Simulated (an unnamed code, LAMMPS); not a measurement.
# A frame of liquid aqueous FeCl2 from 298 K (168 atoms): geometry optimisation

Aim: bring a frame of liquid aqueous FeCl2 from 298 K (168 atoms) to a nearby minimum of the energy and see what moves.

Calculated with the unnamed code; Kohn-Sham DFT, PBE, PAW (set soft_2), plane waves.

Most raw output is cut from this account.

## 1. Set-up

The cell holds 168 atoms: 55 O, 110 H, 1 Fe and 2 Cl. Cell: a = 11.886 Å, b = 11.886 Å, c = 11.886 Å, α = 90.0°, β = 90.0°, γ = 90.0°. 55 H2O, 1 Fe2+, 2 Cl- placed at random, at 1.1 g/cm³; overlaps pushed apart, then 10 ps at 398 K with divalent ions of Li, Roberts, Chakravorty and Merz (J. Chem. Theory Comput. 9, 2733 (2013)); Joung-Cheatham ions (J. Phys. Chem. B 112, 9020 (2008)); SPC/E water (Berendsen, Grigera and Straatsma, J. Phys. Chem. 91, 6269 (1987)). Snapshot after 20 ps at 298 K and fixed volume.

What the set-up can't give: The network of contacts between molecules at the start is that of the classical potential that made the cell. The functional has no dispersion term, which matters for the binding between molecules or layers. The density was typed from a rule of thumb and may lie off the real one at this temperature. Without a Hubbard term or exact exchange, open shells on Fe are likely too delocalised. Sampling is at Γ alone, for a cell whose shortest periodic width is 12 Å.

## 2. The classical run that made the cell

A classical potential supplies the starting structure, since it reaches far longer times than DFT.

This step: classical MD, divalent ions of Li, Roberts, Chakravorty and Merz (J. Chem. Theory Comput. 9, 2733 (2013)); Joung-Cheatham ions (J. Phys. Chem. B 112, 9020 (2008)); SPC/E water (Berendsen, Grigera and Straatsma, J. Phys. Chem. 91, 6269 (1987)) (LAMMPS 22 Jul 2025 - Update 4).

Input file in.lmp:

```
# liquid aqueous FeCl2
units real
atom_style full
boundary p p p
bond_style harmonic
angle_style harmonic
dihedral_style opls
improper_style harmonic
special_bonds lj 0 0 0.5 coul 0 0 0.75
read_data data.lmp
neigh_modify delay 0 every 1 check yes one 4000
comm_modify cutoff 12.0
timestep 0.5
thermo_style custom step time temp pe press density
thermo_modify norm yes
# push overlapping molecules apart
pair_style soft 2.6
pair_coeff * * 0.0
variable a equal ramp(1,60)
fix ad all adapt 1 pair soft a * * v_a
velocity all create 398 151715 mom yes dist gaussian
fix lim all nve/limit 0.03
fix lan all langevin 398 398 50 151716 zero yes
thermo 1000
run 3000 post no
unfix ad
pair_style lj/cut/coul/long 9.0
pair_modify mix arithmetic tail yes
pair_coeff 1 1 0.1553 3.1660   # O
pair_coeff 2 2 0.0000 1.0000   # H
pair_coeff 3 3 0.0095 2.4126   # Fe
pair_coeff 4 4 0.0128 4.8305   # Cl
kspace_style pppm 1.0e-4
thermo 100
# [... 17 lines left out ...]
compute msd all msd com yes
thermo 5000
fix md all nvt temp 298 298 100
run 20000 post no
print "== T298: mean square displacement over the hold $(c_msd[4]:%.2f) A^2"
unfix md
uncompute msd
write_dump all custom T298.dump id type xs ys zs modify sort id
```

Started as:

```bash
lmp -in in.lmp -log none -nocite
```

The input also reads data.lmp (atoms, bonds and types; not printed here).

## 3. Single point at the start

The forces at the start show how far the geometry lies from a minimum of this functional.

Input file input.yaml:

```yaml
crystal:
  lattice:
    - [11.8865, 0.0, 0.0]
    - [0.0, 11.8865, 0.0]
    - [0.0, 0.0, 11.8865]
  atoms:
    - { symbol: O, position: [0.29871, 0.19818, 0.46717] }
    - { symbol: H, position: [0.23213, 0.1532, 0.4921] }
    - { symbol: H, position: [0.32925, 0.16586, 0.39575] }
    - { symbol: O, position: [0.27871, 0.62782, 0.28571] }
    - { symbol: H, position: [0.30107, 0.69021, 0.33753] }
    - { symbol: H, position: [0.34183, 0.61157, 0.23252] }
    - { symbol: O, position: [0.64247, 0.10142, 0.02583] }
    - { symbol: H, position: [0.65729, 0.09567, 0.10844] }
    - { symbol: H, position: [0.71286, 0.08344, 0.9834] }
    - { symbol: O, position: [0.82286, 0.73711, 0.92319] }
    - { symbol: H, position: [0.87589, 0.79158, 0.88717] }
    - { symbol: H, position: [0.77452, 0.77766, 0.97884] }
    - { symbol: O, position: [0.1649, 0.29223, 0.13814] }
    - { symbol: H, position: [0.12002, 0.32043, 0.07281] }
    - { symbol: H, position: [0.1659, 0.20811, 0.13725] }
    - { symbol: O, position: [0.74461, 0.84204, 0.41498] }
    - { symbol: H, position: [0.72738, 0.89217, 0.48031] }
    - { symbol: H, position: [0.67488, 0.80097, 0.392] }
    - { symbol: O, position: [0.25031, 0.82996, 0.40268] }
    - { symbol: H, position: [0.21567, 0.81794, 0.32696] }
    - { symbol: H, position: [0.22489, 0.90391, 0.43372] }
    - { symbol: O, position: [0.12069, 0.24102, 0.82134] }
    - { symbol: H, position: [0.18643, 0.20705, 0.86135] }
    - { symbol: H, position: [0.09819, 0.31233, 0.85989] }
    - { symbol: O, position: [0.22787, 0.06733, 0.16862] }
    - { symbol: H, position: [0.17497, 0.01485, 0.20766] }
    - { symbol: H, position: [0.30235, 0.0663, 0.20774] }
    - { symbol: O, position: [0.42416, 0.07328, 0.30379] }
    - { symbol: H, position: [0.48789, 0.1282, 0.3049] }
    - { symbol: H, position: [0.4364, 0.01493, 0.36314] }
    - { symbol: O, position: [0.50605, 0.90871, 0.14574] }
    - { symbol: H, position: [0.48499, 0.98186, 0.18157] }
    [... 130 atom lines left out ...]
    - { symbol: O, position: [0.55904, 0.76151, 0.60141] }
    - { symbol: H, position: [0.57118, 0.67897, 0.59062] }
    - { symbol: H, position: [0.59754, 0.78653, 0.67191] }
    - { symbol: Fe, position: [0.35879, 0.31496, 0.58267], spin: 4.0 }
    - { symbol: Cl, position: [0.08957, 0.05188, 0.47946] }
    - { symbol: Cl, position: [0.67451, 0.46853, 0.16736] }
magnetization:
  spin_polarized: true
kpoints:
  mp_grid: { grid: [1, 1, 1] }
hamiltonian:
  xc: pbe
scf:
  occupations: { method: fermi_dirac, width: 0.05 }
  lower_state_search: "off"
output:
  forces: true
  stress: true
  populations: true
  dos:
    method: { smearing: { sigma: 0.1 } }
    de: 0.1
    projected: { site_lists: { Cl: [Cl], Fe: [Fe], H: [H], O: [O] } }
  eigenvalues: true
```

Started as:

```bash
dft run input.yaml --threads 4 --pin off --max-ram 8192MiB --backend cpu --events-out ev --progress --plain --runs-dir out
```

Wall time 1.7 min (4 threads of Intel Xeon Platinum 8259CL at 2.50GHz (Skylake/Cascade Lake), shared host); peak memory 3.7 GiB.

The run gave:

```
free energy                             : -39617.2097 eV
free energy per atom                    : -235.8167 eV/atom
SCF cycles                              : 22
pressure                                : -1.498 GPa
r.m.s. force component                  : 0.55 eV/Å
longest force                           : 1.916 eV/Å
Fermi energy                            : 1.92 eV
levels partly filled by over 2 per cent : 3
total moment                            : 4.128 μB
absolute moment                         : 4.182 μB
spilling of the projection              : 0.01046
```

The r.m.s. force component of 0.55 eV/Å and the pressure of -1.5 GPa set the starting point.

Neighbours are counted within 1.21 Å (H-O), 2.48 Å (O-Fe).

Length of the force by element and coordination:

```tsv
element	coordination	atoms	mean length of the force (eV/Å)	spread	least	most
Cl	all	2	0.358	0.0774	0.280	0.435
Fe	all	1	0.881	0	0.881	0.881
H	all	110	0.951	0.308	0.173	1.66
O	all	55	0.771	0.403	0.118	1.92
O	2	49	0.679	0.312	0.118	1.48
O	3	6	1.52	0.239	1.10	1.92
```

## 4. Relaxation

With the cell held, the atoms are moved downhill towards a nearby minimum.

input.yaml, the sections that differ from step 3:

```yaml
output:
  forces: true
relax:
  f_tol: 0.05
  max_steps: 130
# crystal, magnetization, kpoints, hamiltonian, scf: as in step 3
```

Elapsed: 23 min, on 4 threads; peak memory 3.7 GiB; 86 min of CPU time.

Relaxation path (22 of 42):

```tsv
step	energy less that of the first step (eV)	largest force component (eV/Å)
1	0.0000	1.6144
3	-5.9243	1.8798
5	-7.6076	1.7828
7	-8.3128	0.6120
9	-8.6097	0.6325
11	-8.7553	0.4139
13	-8.8913	1.0426
15	-9.0613	0.5148
17	-9.2012	0.4378
19	-9.3262	0.7244
21	-9.4379	0.4623
22	-9.4950	0.5448
24	-9.5971	0.6019
26	-9.7600	0.4803
28	-9.8439	0.1053
30	-9.9216	0.3563
32	-9.9847	0.1967
34	-10.0259	0.1014
36	-10.0824	0.2442
38	-10.0518	0.3634
40	-10.1311	0.1009
42	-10.1440	0.0486
```

Relaxation steps 38, 40 were tried and not accepted.

The atoms that moved most (Å):

```tsv
atom	dx	dy	dz	length
H159	-0.164	1.292	-2.311	2.653
H153	-1.976	1.209	0.029	2.317
H156	0.047	1.986	-0.298	2.009
H150	-0.784	1.243	-1.278	1.948
H72	0.698	1.074	1.089	1.681
H81	0.631	-0.935	-1.192	1.641
H9	-0.766	1.334	0.013	1.539
O151	-0.811	1.164	0.207	1.434
```

The relaxation changed the energy by -60.4 meV/atom, and atoms moved by 0.82 Å r.m.s., 2.7 Å at most.

## 5. Structure statistics after relaxation

Bonds before and after, by the cutoffs listed below:

```tsv
pair	bonds before	bonds after	mean before (Å)	mean after (Å)	spread before (Å)	spread after (Å)
H-O	110	110	1.000	0.992	0.000	0.009
O-Fe	6	6	2.022	2.154	0.042	0.058
```

Density 1.10 g/cm³, 9.997 Å³ an atom.

Pair distribution functions g(r), in bins of 0.2 Å:

```tsv
r (Å)	total	H-H	H-O	H-Cl	H-Fe	O-O	O-Cl
0.90	4.63	0.00	10.80	0.00	0.00	0.00	0.00
1.10	0.77	0.00	1.78	0.00	0.00	0.00	0.00
1.30	0.00	0.00	0.00	0.00	0.00	0.00	0.00
1.50	0.83	1.90	0.04	0.00	0.00	0.00	0.00
1.70	0.95	0.54	1.68	0.00	0.00	0.00	0.00
1.90	0.64	0.09	1.40	0.00	0.00	0.00	0.00
2.10	0.58	1.05	0.10	2.12	0.00	0.00	0.00
2.30	0.94	2.00	0.04	3.47	0.00	0.00	0.00
2.50	0.45	0.95	0.02	1.49	0.00	0.07	0.00
2.70	0.70	0.47	0.18	0.00	5.76	3.51	0.00
2.90	0.72	0.48	0.60	0.00	3.73	2.08	0.69
3.10	1.03	0.71	1.52	0.00	0.00	0.55	1.89
3.30	1.27	0.83	1.92	0.85	0.56	0.41	3.92
3.50	1.13	1.08	1.33	1.50	0.00	0.64	1.02
3.70	1.14	1.42	0.98	2.40	0.00	0.65	0.89
3.90	1.15	1.22	1.08	1.40	0.00	1.30	0.38
4.10	1.08	1.21	0.99	0.89	0.36	0.97	0.75
4.30	1.04	1.06	0.94	0.66	0.98	1.48	1.31
4.50	1.03	1.01	1.00	0.30	1.49	1.22	1.21
4.70	1.03	0.93	1.08	0.96	1.65	1.25	0.55
4.90	1.01	0.98	1.06	1.01	1.26	0.97	0.75
5.10	0.92	0.93	0.87	1.16	1.64	0.90	1.40
5.30	0.96	1.02	0.95	1.50	0.65	0.77	1.31
5.50	1.00	0.96	1.05	0.30	0.40	1.01	1.21
5.70	0.96	0.96	1.00	1.13	1.31	0.68	1.12
```

Bonds by pair of elements; cutoffs follow the first minimum of g(r), held within bounds set by covalent radii, and pairs that aren't listed don't count as bonded:

```tsv
pair A-B	cutoff (Å)	bonds	mean length (Å)	spread (Å)	shortest (Å)	B about A	A about B
H-O	1.21	110	0.992	0.009	0.97	1	2
O-Fe	2.62	6	2.15	0.058	2.05	0.109	6
```

How many atoms have how many bonded neighbours:

```tsv
element	mean	0	1	2	3	6
Cl	0	2	0	0	0	0
Fe	6	0	0	0	0	1
H	1	0	110	0	0	0
O	2.11	0	0	49	6	0
```

Bond angles (no mean is given where the spread exceeds 20°):

```tsv
angle	count	mean (°)	spread (°)
H-O-H	55	106	2.4
O-Fe-O	15	-	-
Fe-O-H	12	119	6.1
```

Hydrogen bonds between water molecules (O–O under 3.5 Å, H–O···O angle under 30°):

```tsv
hydrogen bonds to other water	molecules
0	0
1	2
2	5
3	19
4	26
5	3
```

First shells of the ions:

```tsv
ion	count	shell	mean number
Cl	2	H within 2.9 A	6
```

Bond length by coordination (bonds to H left out):

```tsv
element	coordination	atoms	mean bond length (Å)
O	3	6	2.15
```

With the cutoffs above, all Fe atoms have 6, all H atoms have 1 and 89 % of O atoms have 2 bonded neighbours. The H-O-H angle averages 106° with a spread of 2°. The 55 water molecules hold 3.42 hydrogen bonds each to other water on average, with a mean O–O distance of 2.78 Å. Ion shells in this frame: Cl 6.0 (H within 2.9 Å).

## 6. Single point at the relaxed geometry

The electronic structure is read at the final geometry, in a run of its own.

Input file input.yaml:

```yaml
crystal:
  lattice:
    - [11.8865, 0.0, 0.0]
    - [0.0, 11.8865, 0.0]
    - [0.0, 0.0, 11.8865]
  atoms:
    - { symbol: O, position: [0.31068, 0.15672, 0.44554] }
    - { symbol: H, position: [0.23929, 0.1173, 0.45978] }
    - { symbol: H, position: [0.36268, 0.10159, 0.41106] }
    - { symbol: O, position: [0.30351, 0.60568, 0.26576] }
    - { symbol: H, position: [0.31309, 0.67139, 0.31448] }
    - { symbol: H, position: [0.35834, 0.61737, 0.2046] }
    - { symbol: O, position: [0.57795, 0.1783, 0.03079] }
    - { symbol: H, position: [0.60481, 0.16186, 0.10618] }
    - { symbol: H, position: [0.6484, 0.19568, 0.98451] }
    - { symbol: O, position: [0.79886, 0.74528, 0.93028] }
    - { symbol: H, position: [0.86874, 0.78807, 0.90865] }
    - { symbol: H, position: [0.78269, 0.77203, 0.00777] }
    - { symbol: O, position: [0.097, 0.32633, 0.16448] }
    - { symbol: H, position: [0.08661, 0.34653, 0.08409] }
    - { symbol: H, position: [0.11199, 0.24488, 0.1675] }
    - { symbol: O, position: [0.78981, 0.80063, 0.4751] }
    - { symbol: H, position: [0.78806, 0.85458, 0.53813] }
    - { symbol: H, position: [0.71035, 0.79767, 0.45034] }
    - { symbol: O, position: [0.30603, 0.80348, 0.39558] }
    - { symbol: H, position: [0.25501, 0.8408, 0.34093] }
    - { symbol: H, position: [0.30803, 0.85194, 0.46335] }
    - { symbol: O, position: [0.10315, 0.19776, 0.83513] }
    - { symbol: H, position: [0.16963, 0.15868, 0.86988] }
    - { symbol: H, position: [0.09202, 0.27049, 0.8751] }
    - { symbol: O, position: [0.20396, 0.11448, 0.1719] }
    - { symbol: H, position: [0.18999, 0.03793, 0.20258] }
    - { symbol: H, position: [0.26165, 0.15046, 0.21851] }
    - { symbol: O, position: [0.46889, 0.01554, 0.33721] }
    - { symbol: H, position: [0.52271, 0.0798, 0.33502] }
    - { symbol: H, position: [0.49986, 0.96212, 0.39294] }
    - { symbol: O, position: [0.53054, 0.87696, 0.15661] }
    - { symbol: H, position: [0.50499, 0.92588, 0.21952] }
    [... 130 atom lines left out ...]
    - { symbol: O, position: [0.53336, 0.72955, 0.65449] }
    - { symbol: H, position: [0.56106, 0.65124, 0.64483] }
    - { symbol: H, position: [0.57741, 0.76737, 0.71524] }
    - { symbol: Fe, position: [0.35439, 0.27714, 0.57576], spin: 4.0 }
    - { symbol: Cl, position: [0.08141, 0.03462, 0.49776] }
    - { symbol: Cl, position: [0.69249, 0.50072, 0.13552] }
magnetization:
  spin_polarized: true
kpoints:
  mp_grid: { grid: [1, 1, 1] }
hamiltonian:
  xc: pbe
scf:
  occupations: { method: fermi_dirac, width: 0.05 }
  lower_state_search: "off"
output:
  forces: true
  stress: true
  populations: true
  dos:
    method: { smearing: { sigma: 0.1 } }
    de: 0.1
    projected: { site_lists: { Cl: [Cl], Fe: [Fe], H: [H], O: [O] } }
  eigenvalues: true
  write_density: true
  write_potential: true
  volumetric_format: npy
  elf: true
```

It took 93 s on 4 threads; peak memory 3.7 GiB; 5.9 min of CPU time.

The program notes that the exchange-correlation potential is rough where the density is thin.

Read from the output:

```
free energy                                      : -39627.3537 eV
free energy per atom                             : -235.8771 eV/atom
SCF cycles                                       : 17
pressure                                         : 0.06795 GPa
r.m.s. force component                           : 0.00696 eV/Å
longest force                                    : 0.05505 eV/Å
Fermi energy                                     : 1.478 eV
gap (highest filled to lowest empty level) : 0.5628 eV
total moment                                     : 4 μB
absolute moment                                  : 4.063 μB
spilling of the projection                       : 0.01036
```

Löwdin charges by element and coordination (they lack the spilled electrons, 0.029 e an atom on average):

```tsv
element	coordination	atoms	mean charge (e)	spread	least	most
Cl	all	2	-0.554	0.0354	-0.590	-0.519
Fe	all	1	1.27	0	1.27	1.27
H	all	110	0.387	0.0083	0.357	0.406
O	all	55	-0.688	0.0138	-0.724	-0.667
O	2	49	-0.686	0.0112	-0.712	-0.667
O	3	6	-0.710	0.0127	-0.724	-0.686
```

Magnetic moments by element and coordination:

```tsv
element	coordination	atoms	mean moment (μB)	spread	least	most
Cl	all	2	1.0e-4	1.0e-4	0	3.0e-4
Fe	all	1	3.38	0	3.38	3.38
H	all	110	1.0e-4	3.0e-4	-1.0e-4	0.0016
O	all	55	0.0019	0.0055	0	0.0236
O	2	49	1.0e-4	1.0e-4	0	5.0e-4
O	3	6	0.0173	0.0033	0.0128	0.0236
```

(Continued in part 2 of 2.)

[Logs are printed without paths, hosts, clocks, repeated set-up lines and the standing remarks that a program may print on its own settings, such as how far it seeks lower states.]

[Hosts, paths, dates, database ids (printed as entryN), source tags and the programs' standing remarks are cut or masked in the printed files.]
